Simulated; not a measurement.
# Collinear magnetic orders of EuCd2P2

Wanted: the moments of EuCd2P2 and the energy of each order that was tried.

Calculated with an electronic-structure code; PBEsol with U = 7.8 eV on Eu f; plane-wave spin-polarised DFT, collinear, default PAW files, self-consistent single point.

In doubt: couplings from runs with rigid moments are approximate, which bears on exchange couplings and what follows from them.

## 1. The structure

It takes space group P-3m1 (No. 164, trigonal). The conventional cell has a = 4.340 Å, b = 4.340 Å, c = 7.133 Å, α = 90.00°, β = 90.00°, γ = 120.00°. Nearest to Eu lie 6 P at 3.06 Å. Nearest to Cd lie 4 P at 2.64 to 2.79 Å. Nearest to P lie 4 Cd at 2.64 to 2.79 Å and 3 Eu at 3.06 Å. Farther neighbours are not listed.

## 2. Start 1: ferro +

The density is converged from the given moments; the state reached depends on that start.

All moments start parallel, the simplest order.

File input.yaml:

```yaml
crystal:
  lattice:
    - [4.3397285508, 0.0, 0.0]
    - [-2.1698642754, 3.7583151705, 0.0]
    - [0.0, 0.0, 7.13261692]
  atoms:
    - { symbol: Eu, position: [0.0, 0.0, 0.0], spin: 7.0 }
    - { symbol: Cd, position: [0.66666667, 0.33333333, 0.36159118] }
    - { symbol: Cd, position: [0.33333333, 0.66666667, 0.63840882] }
    - { symbol: P, position: [0.66666667, 0.33333333, 0.75297234] }
    - { symbol: P, position: [0.33333333, 0.66666667, 0.24702766] }
magnetization:
  spin_polarized: true
kpoints:
  mp_grid: { grid: [10, 10, 6] }
hamiltonian:
  xc: pbesol
  hubbard:
    sites: [{ species: Eu, l: f, u_eff: 7.8 }]
    projectors: ortho-atomic
scf:
  occupations: { method: fermi_dirac, width: 0.15 }
checkpoint:
  write: ground.run
  compress: false
  write_wavefunctions: false
  write_every: 100000
```

Launch:

```
> dft run input.yaml --threads 4 --pin off --max-ram 8192MiB --backend cpu --events-out ev --progress --plain --runs-dir out
```

Numbers of over 12 decimals in the logs are rounded to 6 here.

The program printed:

```text
band count auto-derived: 46 (N_el = 67.0; filled up to band 34; 45 by the electrons, moments and atoms)
Engine: dft, aarch64-unknown-linux-gnu
Pseudopotentials: kind: paw
Pseudopotential: Eu, paw, valence charge 17, recommended cutoff 420 eV (normal), Eu.paw
Pseudopotential: Cd, paw, valence charge 20, recommended cutoff 420 eV (normal), Cd.paw
Pseudopotential: P, paw, valence charge 5, recommended cutoff 420 eV (normal), P.paw
Functional definition: PBEsol
  exchange = pbesol_x
  correlation = pbesol_c
Crystal: 5 atoms, lattice volume = 116.333 Å³
Basis set: ecut = 420 eV, 2273 PW (Γ)
Bands: 47, of which v1, the nominal top of the filled ones, is band 34 counted from 1 (33 counted from 0)
Symmetry: 12 space group operations
Space group: P-3m1 (ITA 164), of the structure as read, at distance tolerance 4.9e-5 Å
Magnetic group: BNS 164.85 (UNI 1315), of the structure as read, at distance tolerance 4.9e-5 Å
k-points: 72 of 600
Non-local potential: Eu, projectors of the file, l = 0: 3, l = 1: 2, l = 2: 2, l = 3: 3
Non-local potential: Cd, projectors of the file, l = 0: 3, l = 1: 2, l = 2: 2, l = 3: 1
Non-local potential: P, projectors of the file, l = 0: 2, l = 1: 2, l = 2: 2
PAW form: soft (Blöchl's): semilocal exchange-correlation on the pseudo side does not see the compensation charge
PAW frozen core: Eu, regenerated for the run's functional, and the local potential with it (the file was generated under x = pbe(κ = 0.804, μ = 0.219515), c = pbe(β = 0.066725))
PAW frozen core: Cd, regenerated for the run's functional, and the local potential with it (the file was generated under x = pbe(κ = 0.804, μ = 0.219515), c = pbe(β = 0.066725))
PAW frozen core: P, regenerated for the run's functional, and the local potential with it (the file was generated under x = pbe(κ = 0.804, μ = 0.219515), c = pbe(β = 0.066725))
PAW one-centre angular grid: Eu, 590 points (default); XC on 64 Gauss nodes
PAW one-centre angular grid: Cd, 590 points (default); XC on 64 Gauss nodes
PAW one-centre angular grid: P, 110 points (default); XC on 64 Gauss nodes
Initial density: superposition of atomic densities (chi_scale 0.1, normalization cell, long waves kept (reshape's long-wave potential 0.17 eV rms))
Initial wavefunctions: pseudopotential atomic-orbital guess
Functional: x = pbesol(κ = 0.804, μ = 0.123457), c = pbesol(β = 0.046)
SCF iter   1: F=—  HF=-26513.839544 eV  |F-HF|=—  |Δ(HF+E_count)|=         —  Δρ=3.96e-2 (↑3.96e-2 ↓2.30e-2)  dr2=2.81e0  dr2_m=5.44e-1  M=6.992 μB ∫|m|=7.089 μB  β_m=0.30  ethr=3.10e-3  ⟨swp⟩=6.6  Hψ=26680  notcnv=0  defer=34
preconditioner: auto → Resta (q_TF=auto, 2.489 Å⁻¹)  ε∞=4.6  [insulator: Δε(μ)=0.819 eV  Ē_g=12.618 eV  σ=0.150 eV  W_gap=0.51  n_scr=34 (ndim 8)  ℏωp=24.1 eV  f_vac=0.011  D(μ)=0.12/eV (n_scr^D=0)  ε∞_Penn≈4.6]
spin=Collinear: Resta preconditioning applied to the charge; magnetization (m = ρ↑ − ρ↓) channel mixes plain (no charge-response kernel on spin).
SCF iter   2: F=—  HF=-26514.143673 eV  |F-HF|=—  |Δ(HF+E_count)|=   3.04e-1  Δρ=2.41e-2 (↑2.41e-2 ↓1.55e-2)  dr2=1.05e0  dr2_m=2.26e-1  M=6.996 μB ∫|m|=7.109 μB  β_m=0.47  ethr=3.10e-3  ⟨swp⟩=3.2  Hψ=12991  notcnv=0
SCF iter   3: F=—  HF=-26515.223847 eV  |F-HF|=—  |Δ(HF+E_count)|=    1.08e0  Δρ=9.94e-3 (↑9.94e-3 ↓5.15e-3)  dr2=1.69e-1  dr2_m=2.74e-2  M=7.000 μB ∫|m|=7.164 μB  β_m=0.62  ethr=1.57e-3  ⟨swp⟩=4.1  Hψ=17979  notcnv=0  defer=2
SCF iter   4: F=—  HF=-26515.418756 eV  |F-HF|=—  |Δ(HF+E_count)|=   1.95e-1  Δρ=2.17e-3 (↑2.17e-3 ↓1.43e-3)  dr2=9.54e-3  dr2_m=1.24e-3  M=7.000 μB ∫|m|=7.174 μB  β_m=0.64  ethr=2.52e-4  ⟨swp⟩=4.3  Hψ=16016  notcnv=0  defer=3
SCF iter   5: F=—  HF=-26515.422645 eV  |F-HF|=—  |Δ(HF+E_count)|=   3.89e-3  Δρ=9.15e-4 (↑9.15e-4 ↓6.27e-4)  dr2=2.48e-3  dr2_m=1.68e-4  M=6.999 μB ∫|m|=7.169 μB  β_m=0.82  ethr=1.42e-5  ⟨swp⟩=2.6  Hψ=11932  notcnv=0  defer=1
SCF iter   6: F=—  HF=-26515.425394 eV  |F-HF|=—  |Δ(HF+E_count)|=   2.75e-3  Δρ=4.79e-4 (↑4.79e-4 ↓3.30e-4)  dr2=5.63e-4  dr2_m=2.82e-5  M=6.999 μB ∫|m|=7.168 μB  β_m=0.75  ethr=3.70e-6  ⟨swp⟩=2.0  Hψ=10991  notcnv=0
SCF iter   7: F=—  HF=-26515.425256 eV  |F-HF|=—  |Δ(HF+E_count)|=   1.38e-4  Δρ=6.74e-5 (↑6.31e-5 ↓6.74e-5)  dr2=2.80e-5  dr2_m=2.78e-7  M=6.999 μB ∫|m|=7.170 μB  β_m=0.88  ethr=8.40e-7  ⟨swp⟩=2.5  Hψ=10816  notcnv=0  defer=1
Initial density: handed on by an earlier stage of this run
iter 1 solved again at ethr=4.06e-8 eV; its pass at ethr=1.49e-6 eV (dr2=2.72e-5 eV) is discarded
SCF iter   1: F=—  HF=-26515.425269 eV  |F-HF|=—  |Δ(HF+E_count)|=         —  Δρ=1.09e-4 (↑1.09e-4 ↓6.71e-5)  dr2=4.12e-5  dr2_m=1.78e-6  M=6.999 μB ∫|m|=7.169 μB  ethr=4.06e-8  ⟨swp⟩=2.2  Hψ=55476  notcnv=0
iteration 1: the SCF starts in the orbital order of the open f shells that the search before it chose, by its bands or by converging an SCF in each of two, with that order's moments; no other order was found more than 0.2 meV higher (one found slightly lower counts as degenerate)
preconditioner: auto → Resta (q_TF=auto, 2.489 Å⁻¹)  ε∞=4.5  [insulator: Δε(μ)=0.422 eV  Ē_g=12.826 eV  σ=0.150 eV  W_gap=0.60  n_scr=34 (ndim 8)  ℏωp=24.1 eV  f_vac=0.024  D(μ)=0.07/eV (n_scr^D=0)  ε∞_Penn≈4.5]
spin=Collinear: Resta preconditioning applied to the charge; magnetization (m = ρ↑ − ρ↓) channel mixes plain (no charge-response kernel on spin).
SCF iter   2: F=—  HF=-26515.425318 eV  |F-HF|=—  |Δ(HF+E_count)|=   4.89e-5  Δρ=2.21e-4 (↑2.21e-4 ↓6.76e-5)  dr2=1.20e-4  dr2_m=8.31e-6  M=6.999 μB ∫|m|=7.170 μB  β_m=0.30  ethr=4.06e-8  ⟨swp⟩=2.4  Hψ=11527  notcnv=0
SCF iter   3: F=—  HF=-26515.425285 eV  |F-HF|=—  |Δ(HF+E_count)|=   3.27e-5  Δρ=6.26e-5 (↑6.26e-5 ↓3.38e-5)  dr2=2.06e-5  dr2_m=3.11e-7  M=6.999 μB ∫|m|=7.170 μB  β_m=0.35  ethr=4.06e-8  ⟨swp⟩=2.0  Hψ=9937  notcnv=0
SCF iter   4: F=—  HF=-26515.425280 eV  |F-HF|=—  |Δ(HF+E_count)|=   4.73e-6  Δρ=1.56e-5 (↑1.19e-5 ↓1.56e-5)  dr2=2.31e-6  dr2_m=2.86e-8  M=6.999 μB ∫|m|=7.170 μB  β_m=0.55  ethr=3.07e-8  ⟨swp⟩=1.7  Hψ=8252  notcnv=0
SCF iter   5: F=-26515.425279 eV  HF=-26515.425279 eV  |F-HF|=1.49e-8  |Δ(HF+E_count)|=   9.81e-7  Δρ=5.20e-6 (↑5.20e-6 ↓4.34e-6)  dr2=8.50e-8  dr2_m=1.12e-8  M=6.999 μB ∫|m|=7.170 μB  ethr=1.49e-10  ⟨swp⟩=7.4  Hψ=32953  notcnv=0
SCF 1 converged in 5 iterations: F = -26515.425279 eV  dr2 = 8.50e-8
  greatest PAW one-centre occupation: 1.000 electrons in one spin orbital (limit 2), on the Cd atom at site 2 (counted from 0), in its partial waves of l = 0
SCF converged after 12 iterations (7 of them in the search for the orbital order of the open f shells)
Magnetization: 6.9991 μB (36.9996 up, 30.0004 down)
Absolute magnetization: 7.1712 μB (∫|ρ↑−ρ↓|, with the PAW one-centre terms)
Spin contamination: 0.0163 ħ² per cell (⟨S²⟩ above its minimum at these occupations)
Per-site moments (μB) at R_I (Å): [(6.899491, 1.263505), (-0.00384648, 1.087113), (-0.00384648, 1.087113), (-0.027906, 1.087113), (-0.027906, 1.087113)]
Free energy (F): -26515.425279 eV
Harris-Foulkes:  -26515.425279 eV  (|F-HF|=1.49e-8)
Internal energy: -26515.417254 eV  (E = F + TS)
E sigma→0 (E₀):  -26515.421266 eV
Entropy (-TS):   -0.008026 eV (-1.605 meV/atom)
Fermi energy:    10.943241 eV
--- Per-component energies (eV) ---
  E_band       = -905.687007
  E_kinetic    = 1497.906587
  E_local      = -9482.230807  (includes V_loc(G=0)·N_el)
  E_nonlocal   = 624.783629
  E_hartree    = 4283.758331
  E_xc         = -648.245153
  E_vxc        = -765.146449  (∫ρ·V_xc dr)
  E_hubbard    = 0.195443  (on-site DFT+U / exact-exchange correction)
  E_vhub       = -26.790778  (the Hubbard potential's part of the band-sum identity)
  E_paw        = -15426.263823  (= ΣΔE_a)
  E_vpaw       = -1321.721459  (= ΣTr[D̂ρ^β])
  E_aug_tail   = 0.000029  (compensation charges beyond the density's cutoff)
  E_ewald      = -7366.684432
  E_core_change = 1.362943  (= ΣΔE_core)
  E_smearing   = -0.008026  (= −TS)
  E_closure    = -0.000000  (closes the sum)
  Σ components = -26515.425279   (vs F -26515.425279, Δ=0.00e0)
--- Band table (eV; the first three rows and the last of 144) ---
  k-point 0 ↑: bands = [... 30 lower, 8.3289, 8.4014, 9.0724, 9.0724, 10.6985, 10.6985, 10.7019, 11.1202, ... 9 higher]
  k-point 1 ↑: bands = [... 30 lower, 8.3288, 8.4014, 9.1401, 9.1401, 10.0083, 10.5660, 10.5660, 11.3333, ... 9 higher]
  k-point 2 ↑: bands = [... 30 lower, 8.3288, 8.4014, 9.1826, 9.3054, 9.3054, 10.2908, 10.2908, 11.2646, ... 9 higher]
  k-point 71 ↓: bands = [... 30 lower, 12.7670, 12.9372, 14.3745, 14.5397, 14.8338, 14.8444, 16.0866, 16.7861, ... 9 higher]
Occupation matrices written to <dir>
```

Elapsed: 25 s, on 4 threads of Arm Neoverse V2, shared host; peak memory 0.89 GiB.

Site moment by atom:

```csv
atom,site moment (μB)
Eu1,6.90
Cd2,0.00
Cd3,0.00
P4,-0.03
P5,-0.03
```

The run ends ferromagnetic, with moments up to 6.90 μB.

## 3. Start 2: antiferro q=(0,1/2,0) +−

Wavevectors q are in fractions of the reciprocal vectors of the first cell as typed.

Opposed moments come next; the k mesh has the same density, so that energies compare.

The cell is doubled to 10 atoms to hold this order.

input.yaml, the sections that differ from step 2:

```yaml
crystal:
  lattice:
    - [4.3397285508, 0.0, 0.0]
    - [-4.3397285508, 7.516630341, 0.0]
    - [0.0, 0.0, 7.13261692]
  atoms:
    - { symbol: Eu, position: [0.0, 0.0, 0.0], spin: 7.0 }
    - { symbol: Eu, position: [0.0, 0.5, 0.0], spin: -7.0 }
    - { symbol: Cd, position: [0.66666667, 0.166666665, 0.36159118] }
    - { symbol: Cd, position: [0.66666667, 0.666666665, 0.36159118] }
    - { symbol: Cd, position: [0.33333333, 0.333333335, 0.63840882] }
    - { symbol: Cd, position: [0.33333333, 0.833333335, 0.63840882] }
    - { symbol: P, position: [0.66666667, 0.166666665, 0.75297234] }
    - { symbol: P, position: [0.66666667, 0.666666665, 0.75297234] }
    - { symbol: P, position: [0.33333333, 0.333333335, 0.24702766] }
    - { symbol: P, position: [0.33333333, 0.833333335, 0.24702766] }
kpoints:
  mp_grid: { grid: [10, 5, 6] }
# magnetization, hamiltonian, scf, checkpoint: as in step 2
```

The program printed:

```text
[...]
Crystal: 10 atoms, lattice volume = 232.667 Å³
Basis set: ecut = 420 eV, 4561 PW (Γ)
Bands: 91, of which v1, the nominal top of the filled ones, is band 67 counted from 1 (66 counted from 0)
Symmetry: 4 space group operations
[...]
k-points: 96 of 300
[...]
Starting magnetic order: antiferromagnet; a translation exchanges its spin sublattices: spin-degenerate at every k-point
[...]
SCF iter   1: F=—  HF=-53027.648730 eV  |F-HF|=—  |Δ(HF+E_count)|=         —  Δρ=3.24e-2 (↑3.24e-2 ↓3.24e-2)  dr2=5.62e0  dr2_m=1.09e0  M=0.000 μB ∫|m|=14.042 μB  β_m=0.30  ethr=3.10e-3  ⟨swp⟩=6.3  Hψ=70363  notcnv=0  defer=143
[...]
SCF iter   5: F=-53030.846164 eV  HF=-53030.846164 eV  |F-HF|=2.00e-9  |Δ(HF+E_count)|=   1.59e-9  Δρ=1.56e-6 (↑1.56e-6 ↓1.50e-6)  dr2=1.98e-8  dr2_m=7.32e-10  M=0.000 μB ∫|m|=14.259 μB  ethr=7.46e-11  ⟨swp⟩=7.6  Hψ=76356  notcnv=0
SCF 1 converged in 5 iterations: F = -53030.846164 eV  dr2 = 1.98e-8
[...]
SCF converged after 13 iterations (8 of them in the search for the orbital order of the open f shells)
Magnetization: 0.0000 μB (67.0000 up, 67.0000 down)
Absolute magnetization: 14.2629 μB (∫|ρ↑−ρ↓|, with the PAW one-centre terms)
[...]
Per-site moments (μB) at R_I (Å): [(6.899546, 1.263505), (-6.899546, 1.263505), (0.00198249, 1.087113), (-0.00198246, 1.087113), (-0.00198246, 1.087113), (0.00198249, 1.087113), (-0.00503374, 1.087113), (0.00503362, 1.087113), (0.00503362, 1.087113), (-0.00503374, 1.087113)]
Free energy (F): -53030.846164 eV
[...]
Internal energy: -53030.831405 eV  (E = F + TS)
E sigma→0 (E₀):  -53030.838785 eV
Entropy (-TS):   -0.014758 eV (-1.476 meV/atom)
Fermi energy:    10.938222 eV
[...]
--- Band table (eV; the first three rows and the last of 192) ---
  k-point 0 ↑: bands = [... 63 lower, 9.1277, 10.5276, 10.5736, 10.5762, 11.1770, 11.4714, 11.5162, 12.7881, ... 20 higher]
  k-point 1 ↑: bands = [... 63 lower, 9.2496, 9.9225, 10.4482, 10.4509, 11.3228, 11.5834, 11.8427, 12.8586, ... 20 higher]
  k-point 2 ↑: bands = [... 63 lower, 9.4292, 9.5105, 10.1767, 10.1793, 11.2955, 11.6980, 12.2608, 12.5662, ... 20 higher]
  k-point 95 ↓: bands = [... 63 lower, 8.6981, 8.7641, 9.0889, 9.0890, 12.7803, 12.7863, 12.9424, 13.2025, ... 20 higher]
Occupation matrices written to <dir>
```

It took 2.7 min on 4 threads; peak memory 3.1 GiB; 11 min of CPU time.

Site moment by atom:

```csv
atom,site moment (μB)
Eu1,6.90
Eu2,-6.90
Cd3,0.00
Cd4,0.00
Cd5,0.00
Cd6,0.00
P7,-0.01
P8,0.01
P9,0.01
P10,-0.01
```

The run ends antiferromagnetic, with moments up to 6.90 μB, 0.440 meV an atom above the first run in free energy.

## 4. Ranking

Lowest of the starts tried; no proof of the ground state. Ranking, by row:

```csv
typed order,final state,order kept,energy over the lowest (meV an atom),energy (meV a magnetic atom),largest moment (μB),net moment (μB a cell),atoms
ferro +,ferromagnetic,yes,0,0,6.899,6.999,5
"antiferro q=(0,1/2,0) +-",antiferromagnetic,yes,0.44,2.198,6.9,0,10
```

## 5. Results

```yaml
lowest_state_found: ferromagnetic (typed ferro +)
largest_site_moment_in_that_state: 6.90 μB
net_moment_a_cell_in_that_state: 7 μB
next_state: antiferromagnetic, 2.20 meV a magnetic atom higher
```

**Reading.** Of the runs that finished, the ferromagnetic state from the start «ferro +» lies lowest, with moments up to 6.90 μB, 2.2 meV a magnetic atom below the next, an antiferromagnetic state. The moments on Eu change by no more than 1 % between the orders, so they keep their size. A coupling run on the lowest state with moments reads a negative rotation (-0.084 meV a cell at q = (0.00, 0.00, -0.50) of its cell, a point of a coarse mesh), so another order, collinear or not, may lie lower; for orders in the ranking the self-consistent energies outweigh this reading.

What this leaves open: Only 2 distinct collinear end states were compared; further patterns, canted and longer-period orders are not in the ranking. The cell is a computed entry of a database, at its computed volume; whether it is the phase that this substance takes at low temperature was not checked, so the results belong to this structure alone. The 4f shell is half filled, so it carries no orbital moment to first order.

[Logs and program files are shortened in this print: banners, set-up blocks, solver, clock and traceback lines can be left out without a mark of their own.]

[Logs are printed without paths, hosts, clocks, repeated set-up lines and the standing remarks that a program may print on its own settings, such as how far it seeks lower states.]

[Hosts, paths, dates, database ids (printed as entryN), source tags and the programs' standing remarks are cut or masked in the printed files.]

[Where a cell is said to come from a database of computed structures, the database is the Materials Project.]
